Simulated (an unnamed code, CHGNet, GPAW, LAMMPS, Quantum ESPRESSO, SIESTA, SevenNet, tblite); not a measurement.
**Other levels on amorphous polyacrylonitrile (as short chains C14N4H18) at 540 K (108 atoms)**

Density of this cell: 0.938 g/cm³. The cell holds 108 atoms: 42 C, 12 N and 54 H. Cell: a = 10.877 Å, b = 10.877 Å, c = 10.877 Å, α = 90.0°, β = 90.0°, γ = 90.0°. 3 polyacrylonitrile chains of 4 units with methyl end groups placed at random, at 0.938 g/cm³; overlaps pushed apart, then 20 ps at 800 K with MMFF94 bonds, angles, torsions, charges and radii (Halgren, J. Comput. Chem. 17, 490 (1996)) in harmonic and 12-6 forms. Snapshot after 30 ps at 540 K and fixed volume.

Geometry: as in the input.

The reference, a calculation:

* method: Kohn-Sham DFT, PBE, SSSP efficiency 1.3.0 pseudopotentials, plane waves (Quantum ESPRESSO 7.5); sssp-pbe-1.3.0-efficiency, cutoffs 60/480 Ry, Γ point
* r.m.s. force component: 1.089 eV/Å
* longest force: 4.772 eV/Å
* pressure: 1.539 GPa
* gap (highest filled to lowest empty level): 5.451 eV
* time: 89 s on 4 MPI ranks of Arm Neoverse V1, shared host
* CPU time: 5.9 min

Q: Estimate the differences from the reference, the CPU time and the memory.
- QE PBE, sssp-1.3.0-efficiency, 30/240 Ry (Quantum ESPRESSO 7.5; 2 MPI ranks)
- GPAW PBE, grid h 0.18 Å (GPAW 26.7.0; 2 MPI ranks)
- GPAW PBE, LCAO dzp, h 0.18 Å (GPAW 26.7.0; 2 MPI ranks)
- GPAW PBE, LCAO dzp, h 0.28 Å (GPAW 26.7.0; 1 thread)
- SevenNet l3i5 potential (SevenNet l3i5; 1 thread)
- SevenNet 0 potential (SevenNet 0; 1 thread)
- tblite GFN2-xTB (tblite 0.8.0; 1 thread)
- GPAW PBE, LCAO sz(dzp), h 0.18 Å (GPAW 26.7.0; 1 thread)
- CHGNet 0.3.0 potential (CHGNet 0.3.0; 1 thread)
- SIESTA PBE, SZ, shift 0.01 Ry, mesh 500 Ry (SIESTA 5.4.2; 1 thread)

Differences are against the plane-wave reference, forces as r.m.s. over components; share is that over the reference's r.m.s. force, slope the least-squares factor from reference forces to these. Total energies of different programs have different zeros and aren't compared.

| run | Δ force, r.m.s. (meV/Å) | share (%) | slope | Δ pressure (GPa) | Δ gap (eV) | cores | CPU time | memory (GiB) |
| --- | --- | --- | --- | --- | --- | --- | --- | --- |
| reference | - | - | - | - | - | 4 | 5.9 min | 2.8 |
| QE PBE, sssp-1.3.0-efficiency, 30/240 Ry (coarse) | 197 | 18.0 | 1.000 | -4.20 | -0.0183 | 2 | 1.9 min | 1.1 |
| GPAW PBE, grid h 0.18 Å | 31.2 | 2.86 | 1.002 | - | -0.0017 | 2 | - | - |
| GPAW PBE, LCAO dzp, h 0.18 Å | 551 | 50.6 | 1.017 | - | 0.240 | 2 | - | - |
| GPAW PBE, LCAO dzp, h 0.28 Å (coarse) | 930 | 85.4 | 1.023 | - | 0.255 | 1 | - | - |
| SevenNet l3i5 potential | 152 | 14.0 | 1.002 | 0.113 | - | 1 | - | - |
| SevenNet 0 potential | 207 | 19.0 | 0.934 | -0.769 | - | 1 | - | - |
| tblite GFN2-xTB | 576 | 52.9 | 1.033 | -3.51 | - | 1 | - | - |
| GPAW PBE, LCAO sz(dzp), h 0.18 Å (coarse) | 3054 | 280 | 0.988 | - | 0.562 | 1 | - | - |
| CHGNet 0.3.0 potential | 272 | 25.0 | 0.891 | -0.229 | - | 1 | - | - |
| SIESTA PBE, SZ, shift 0.01 Ry, mesh 500 Ry (coarse) | 3243 | 298 | 1.019 | 18.7 | 0.455 | 1 | - | - |

Rows marked coarse were listed beforehand as settings not expected to be converged; some can still land near the reference.

CPU time is summed over cores on a shared host, where runs went side by side, so it is rough. Memory under MPI is the largest rank's times the ranks.

PBE on plane waves or a grid with other potentials, cutoffs or grids, coarse settings apart, differs from the reference by 2.9 % (GPAW PBE, grid h 0.18 Å) of the r.m.s. force; this holds the reference's own error, so differences of a few per cent don't tell which side is nearer the exact PBE result. The PBE run in local orbitals, coarse settings apart, differs by 51 % (GPAW PBE, LCAO dzp, h 0.18 Å); basis, grid and potentials can all enter, and differences of this size make the forces unusable. Tight binding differs by 53 % (tblite GFN2-xTB); it is another model, with fitted parameters of its own, and the xTB methods hold dispersion. Machine-learned potentials differ by 14 % (SevenNet l3i5 potential) to 25 % (CHGNet 0.3.0 potential); they were trained on other programs' data. Periodic xTB results under one method name differ between programs and library versions. Machine-learned potentials mimic data converged in k, so the reference's own k-point error enters their differences. The network of contacts between molecules at the start is that of the classical potential that made the cell, and needn't be the one that DFT or experiment would give. The electronic-structure runs sample only Γ, in a cell whose shortest periodic width is 11 Å.

[Hosts, paths, dates, database ids (printed as entryN), source tags and the programs' standing remarks are cut or masked in the printed files.]

[The MMFF94 radii named for the starting cell were scaled by 0.96; in molecules described by MMFF94, hydrogen bound to N, O or S took a small fixed 12-6 site in their place.]
